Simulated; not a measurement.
# Quasiparticle gap of As2O3 (layers cut from the bulk crystal)

How far does one-shot GW move the PBE gap of As2O3 (layers cut from the bulk crystal)?

Calculated with an electronic-structure code; PBE, then G0W0 on it, plane waves, PAW.

Most raw output is cut from this account.

**1. The structure**

The cell holds 10 atoms: 4 As and 6 O. Cell: a = 8.198 Å, b = 4.633 Å, c = 27.500 Å, α = 90.0°, β = 90.0°, γ = 90.0°. It derives from As2O3. Vacuum lies along c.

As a file:

```cif
data_structure
_symmetry_space_group_name_H-M 'P 1'
_symmetry_Int_Tables_number 1
_cell_length_a 8.1981
_cell_length_b 4.6332
_cell_length_c 27.5000
_cell_angle_alpha 90.000
_cell_angle_beta 90.000
_cell_angle_gamma 90.000
_cell_volume 1044.53
loop_
_atom_site_label
_atom_site_type_symbol
_atom_site_fract_x
_atom_site_fract_y
_atom_site_fract_z
_atom_site_occupancy
As1 As 0.94886 0.21167 0.46059 1
O2 O 0.16483 0.15167 0.46098 1
O3 O 0.87674 0.85430 0.47723 1
As4 As 0.52692 0.66545 0.48306 1
O5 O 0.47137 0.04413 0.48659 1
O6 O 0.34210 0.54413 0.51341 1
As7 As 0.28655 0.16545 0.51694 1
O8 O 0.93673 0.35430 0.52277 1
O9 O 0.64864 0.65167 0.53902 1
As10 As 0.86462 0.71167 0.53941 1
```

The structure was relaxed with PBE-D3(BJ). The runs that relaxed it are not among those shown. The Coulomb interaction is cut off across the vacuum.

**2. The PBE band structure**

The cheap functional maps the bands first; the places of the edges decide which points the dearer methods must see.

This step: DFT, PBE, plane waves, PAW; PAW set soft_1.

input.yaml reads:

```yaml
crystal:
  lattice:
    - [8.1980609223, 0.0, 0.0]
    - [0.0, 4.6331609726, 0.0]
    - [0.0, 0.0, 27.5]
  atoms:
    - { symbol: As, position: [0.9488585396, 0.2116718492, 0.4605879414] }
    - { symbol: O, position: [0.1648331366, 0.1516713981, 0.4609818847] }
    - { symbol: O, position: [0.876744529, 0.8542996462, 0.4772318831] }
    - { symbol: As, position: [0.5269211592, 0.6654450571, 0.4830646558] }
    - { symbol: O, position: [0.4713715781, 0.0441320493, 0.4865871534] }
    - { symbol: O, position: [0.3421022779, 0.5441320493, 0.5134128466] }
    - { symbol: As, position: [0.2865526968, 0.1654450571, 0.5169353442] }
    - { symbol: O, position: [0.936729327, 0.3542996462, 0.5227681169] }
    - { symbol: O, position: [0.6486407194, 0.6516713981, 0.5390181153] }
    - { symbol: As, position: [0.8646153164, 0.7116718492, 0.5394120586] }
  periodic: [true, true, false]
kpoints:
  mp_grid: { grid: [2, 4, 1] }
  band_path:
    path: [[0, 0, 0], [0.5, 0, 0], [0.5, 0.5, 0], [0, 0.5, 0], [0, 0, 0]]
    npoints: 10
hamiltonian:
  xc: pbe
  pseudopotentials: { kind: paw, paw: { folder: soft_1 } }
scf:
  occupations: { method: fermi_dirac, width: 0.02 }
  n_extra_bands: 7
output:
  eigenvalues: true
  write_density: true
  write_potential: true
  elf: true
  volumetric_format: npy
```

Command:

```bash
$ dft run input.yaml --threads 8 --pin off --max-ram 17510MiB --backend cpu --events-out ev --progress --plain --runs-dir out
```

Run time: 25 s. Hardware: 8 threads of Arm Neoverse V1, shared host; peak memory 3.4 GiB; 3.3 min of CPU time.

Numbers from this step:

```
filled bands                    : 48
gap                             : 3.971 eV
valence top at                  : Γ
conduction bottom at            : X
least direct gap                : 4.027 eV
cell height                     : 27.5 Å
thickness between outer atoms   : 2.168 Å
ionisation potential (top face) : 6.189 eV
electron affinity (top face)    : 2.218 eV
```

The gap is indirect, with the least direct gap 0.06 eV higher.

Electronic bands along the path, in eV, zero at the top of the highest nominally filled band:

```tsv
point	band 45	band 46	band 47	band 48	band 49	band 50	band 51	band 52
Γ	-1.23	-0.84	-0.71	0.00	4.08	4.38	4.57	5.08
halfway	-1.21	-1.02	-0.58	-0.03	4.02	4.14	4.80	4.98
X	-1.30	-1.14	-0.50	-0.06	3.97	4.00	4.90	4.92
halfway	-1.13	-1.06	-0.68	-0.32	4.13	4.19	4.35	4.89
S	-1.13	-1.13	-0.60	-0.60	4.19	4.19	4.55	4.55
halfway	-1.21	-1.21	-0.59	-0.59	4.30	4.30	4.58	4.58
Y	-1.30	-1.30	-0.60	-0.60	4.40	4.40	4.64	4.64
halfway	-1.18	-1.05	-0.76	-0.27	4.32	4.32	4.60	4.90
Γ	-1.23	-0.84	-0.71	0.00	4.08	4.38	4.57	5.08
```

Valence density in the ca plane at fractional y = 0.152, with atoms of O and As within 0.2 Å of it. It is the smooth field of the valence electrons, not physical close to the nuclei.

Values in e/Å³, 12 rows by 16 columns, each cell a mean:
```
 0  0  0  0  0  0  0  2  9  0  0  0  0  0  0  0
 0  0  0  0  0  0  0  1  1  0  0  0  0  0  0  0
 0  0  0  0  0  0  0  0  0  0  0  0  0  0  0  0
 0  0  0  0  0  0  0  0  0  0  0  0  0  0  0  0
 0  0  0  0  0  0  0  0  0  0  0  0  0  0  0  0
 0  0  0  0  0  0  0  0  1  1  0  0  0  0  0  0
 0  0  0  0  0  0  0  0  1  1  0  0  0  0  0  0
 0  0  0  0  0  0  0  0  0  3  1  0  0  0  0  0
 0  0  0  0  0  0  0  0  1 15  3  0  0  0  0  0
 0  0  0  0  0  0  0  1  4  2  1  0  0  0  0  0
 0  0  0  0  0  0  0  1  3  0  0  0  0  0  0  0
 0  0  0  0  0  0  0  1  1  0  0  0  0  0  0  0
```
Columns run along c (16.0 Å, from fractional 0.17 to 0.75 of the cell), rows up along a (8.2 Å). Atoms in or near the plane, at fractional coordinates: O at (0.46, 0.16), As at (0.52, 0.29).

ELF in the ca plane at fractional y = 0.152, with atoms of O and As within 0.2 Å of it. It is the smooth field of the valence electrons, not physical close to the nuclei.

Ten even steps from '0' (0.00) to '9' (0.96), each cell a mean:
```
00000000000000024788741132355310000000000000
00000000000000146899852232355300000000000000
00000000000000146899875431243200000000000000
00000000000000135788865321111000000000000000
00000000000000012456543110000000000000000000
00000000000000000111110000000000000000000000
00000000000000000000000000000000000000000000
00000000000000000000000000000000000000000000
00000000000000000000002454300000000000000000
00000000000000000000025787620000000000000000
00000000000000000000147888731000000000000000
00000000000000000000258888631000000000000000
00000000000000000000136777533332100000000000
00000000000000000000002455446776310000000000
00000000000000000000000133137898731000000000
00000000000000000012444332127999852000000000
00000000000000000125788764258999841000000000
00000000000000000136886775579998520000000000
00000000000000000014784674357753100000000000
00000000000000000002577762111100000000000000
00000000000000000011246631000000000000000000
00000000000000001345543331233100000000000000
```
Columns run along c (16.0 Å, from fractional 0.17 to 0.75 of the cell), rows up along a (8.2 Å). Atoms in or near the plane, at fractional coordinates: O at (0.46, 0.16), As at (0.52, 0.29).

**3. One-shot GW**

G0W0 replaces the xc potential by the self-energy, built once from these orbitals. Only a window of levels is corrected, while the sums run over the empty bands that the input names. This step takes PAW set soft_1 files.

This step: G0W0 on PBE, plane waves, PAW; PAW set soft_1.

input.yaml: that of step 2 with these lines changed.

```diff
@@ -19,5 +19,2 @@
   mp_grid: { grid: [2, 4, 1] }
-  band_path:
-    path: [[0, 0, 0], [0.5, 0, 0], [0.5, 0.5, 0], [0, 0.5, 0], [0, 0, 0]]
-    npoints: 10
 hamiltonian:
@@ -26,9 +23,9 @@
 scf:
-  occupations: { method: fermi_dirac, width: 0.02 }
-  n_extra_bands: 7
-output:
-  eigenvalues: true
-  write_density: true
-  write_potential: true
-  elf: true
-  volumetric_format: npy
+  occupations: { method: fixed }
+  convergence: { dr2_threshold: 1.0e-10 }
+gw:
+  n_empty_bands: 838
+  ecut_chi: 50.0
+  qp_bands: [v3, c3]
+  qp_kpoints: band_edges
+  screening: { model: contour_deformation }
```

It took 13 min on 8 threads; peak memory 11 GiB.

Numbers from this step:

| Quantity | Value |
| --- | --- |
| bands summed | 886 |
| plane waves in the screening matrix | 867 |
| q-points in the mesh | 8 |
| G0W0 gap on the mesh | 6.590 eV |
| k of the valence top | 0, 0, 0 |
| k of the conduction bottom | -0.5, 0, 0 |
| starting gap on the mesh | 3.971 eV |
| Z at the valence top | 0.7870 |
| Z at the conduction bottom | 0.8266 |
| least direct G0W0 gap on the computed points | 6.645 eV |

The gap on the mesh goes from 3.97 eV to 6.59 eV, a correction of +2.62 eV, though a band edge has moved to another state.

Limits: finite bands, cutoff and mesh; coarse mesh for a sheet; no spin-orbit coupling. v1 is the top filled band, c1 the lowest empty one. The levels before and after the correction (eV, zero at the valence-band top of each column):

```tsv
	conduction bottom	valence top
Kohn-Sham	3.97	0.00
G0W0	6.59	0.00
```

```tsv
	level	occupation	energy (eV)
Kohn-Sham	Γ v3	2	-0.840
Kohn-Sham	Γ v2	2	-0.708
Kohn-Sham	Γ v1	2	0.000
Kohn-Sham	Γ c1	0	4.078
Kohn-Sham	Γ c2	0	4.380
Kohn-Sham	Γ c3	0	4.566
Kohn-Sham	(-0.5 0 0) v3	2	-1.142
Kohn-Sham	(-0.5 0 0) v2	2	-0.499
Kohn-Sham	(-0.5 0 0) v1	2	-0.056
Kohn-Sham	(-0.5 0 0) c1	0	3.971
Kohn-Sham	(-0.5 0 0) c2	0	3.998
Kohn-Sham	(-0.5 0 0) c3	0	4.904
G0W0	Γ v3	2	-0.948
G0W0	Γ v2	2	-0.776
G0W0	Γ v1	2	0.000
G0W0	Γ c1	0	6.699
G0W0	Γ c2	0	7.024
G0W0	Γ c3	0	7.307
G0W0	(-0.5 0 0) v3	2	-1.284
G0W0	(-0.5 0 0) v2	2	-0.563
G0W0	(-0.5 0 0) v1	2	-0.055
G0W0	(-0.5 0 0) c1	0	6.622
G0W0	(-0.5 0 0) c2	0	6.590
G0W0	(-0.5 0 0) c3	0	7.611
```

How the two edges are built up, in eV (the quasiparticle level is the starting level plus Σx plus Σc less Vxc):

```tsv
run	edge	start	Σx	Σc	Vxc	Z	QP
G0W0	valence top	-6.19	-22.45	2.69	-18.76	0.79	-7.19
G0W0	conduction bottom	-2.19	-8.72	-2.92	-13.23	0.83	-0.60
```

 Where G0W0 reorders the edges (G0W0), the two states listed lie further apart at the start than the starting gap.

**4. What spin-orbit coupling does to the gap**

The many-body steps leave out spin-orbit coupling, so its effect is taken from a two-component run, with twice the bands.

This step: DFT, PBE with spin-orbit coupling, plane waves, PAW; PAW set soft_1.

input.yaml: that of step 3 with these lines changed.

```diff
@@ -19,13 +19,19 @@
   mp_grid: { grid: [2, 4, 1] }
+  band_path:
+    path: [[0.0, 0.0, 0.0], [0.5, 0.0, 0.0], [0.5, 0.5, 0.0], [0.0, 0.5, 0.0]]
+    npoints: 1
 hamiltonian:
   xc: pbe
-  pseudopotentials: { kind: paw, paw: { folder: soft_1 } }
+  pseudopotentials: { kind: paw_fr, paw: { folder: soft_1 } }
 scf:
   occupations: { method: fixed }
-  convergence: { dr2_threshold: 1.0e-10 }
-gw:
-  n_empty_bands: 838
-  ecut_chi: 50.0
-  qp_bands: [v3, c3]
-  qp_kpoints: band_edges
-  screening: { model: contour_deformation }
+  n_extra_bands: 14
+magnetization:
+  noncollinear: true
+  spin_orbit: true
+output:
+  eigenvalues: true
+  write_density: true
+  write_potential: true
+  elf: true
+  volumetric_format: npy
```

It took 95 s on 8 threads; peak memory 8.9 GiB; 12 min of CPU time.

This step gave:

| Property | Result |
| --- | --- |
| gap | 3.937 eV |
| valence top at | Γ |
| conduction bottom at | X |
| least direct gap | 3.994 eV |
| cell height | 27.5 Å |
| thickness between outer atoms | 2.168 Å |
| ionisation potential (top face) | 6.190 eV |
| electron affinity (top face) | 2.253 eV |

The gap stands −0.03 eV against PBE.

With spin-orbit coupling the PBE gap goes from 3.971 eV to 3.937 eV, a change of −0.034 eV, read at the same corners and edge points and on the mesh. G0W0 puts an edge on another state, which the coupling shifts by another amount, so no sum is formed.

**5. What came out**

| Quantity | Value |
| --- | --- |
| PBE gap | 3.97 eV, indirect |
| G0W0 gap on the mesh | 6.59 eV, from k = Γ to k = (-0.500, 0.000, 0.000) |
| GW settings | 2×4×1 mesh, 838 empty bands, screening to 50 eV, PAW set soft_1 files |
| known limits | not at the basis limit; coarse mesh for a sheet; no spin-orbit coupling |

The correction moves the gap on the mesh from 3.97 eV to 6.59 eV (+2.62 eV). The two states that bound the G0W0 gap shift by −1.00 and +1.59 eV on the run's own scale; in a sheet such absolute shifts are far from their band limit. G0W0 reorders the edges: its gap runs from Γ to (-0.500, 0.000, 0.000), states that lie 4.00 eV apart in PBE. Like for like they move by +2.59 eV; the correction varies over the zone, so a rigid shift is only rough here. Z is 0.79 and 0.83 at the edges, as usual for well-defined quasiparticles. The GW step took 13 min, about 30 times the 25 s of the PBE step. The run is at finite bands, cutoff and mesh; with a second rung (399 bands and 28 eV gave 6.80 eV, 886 bands and 50 eV 6.59 eV), a line in one over the bands estimates the limit at 6.42 eV on this mesh. The mesh in the plane is coarse for a sheet; gap and any exciton binding can still move on denser ones. The many-body steps are scalar-relativistic: spin-orbit coupling is not in them.

[Paths, hosts, dates, memory and timing lines, banners, echoed tables and standing remarks are left out of the program output.]

[Logs are printed without paths, hosts, clocks, repeated set-up lines and the standing remarks that a program may print on its own settings, such as how far it seeks lower states.]

[Runs of the session that timed out or met a known fault of the program may be left out.]

[Cells called generated may have been cut or substituted from an entry of the Crystallography Open Database or the Materials Project.]

[Hosts, paths, dates, database ids (printed as entryN), source tags and the programs' standing remarks are cut or masked in the printed files.]
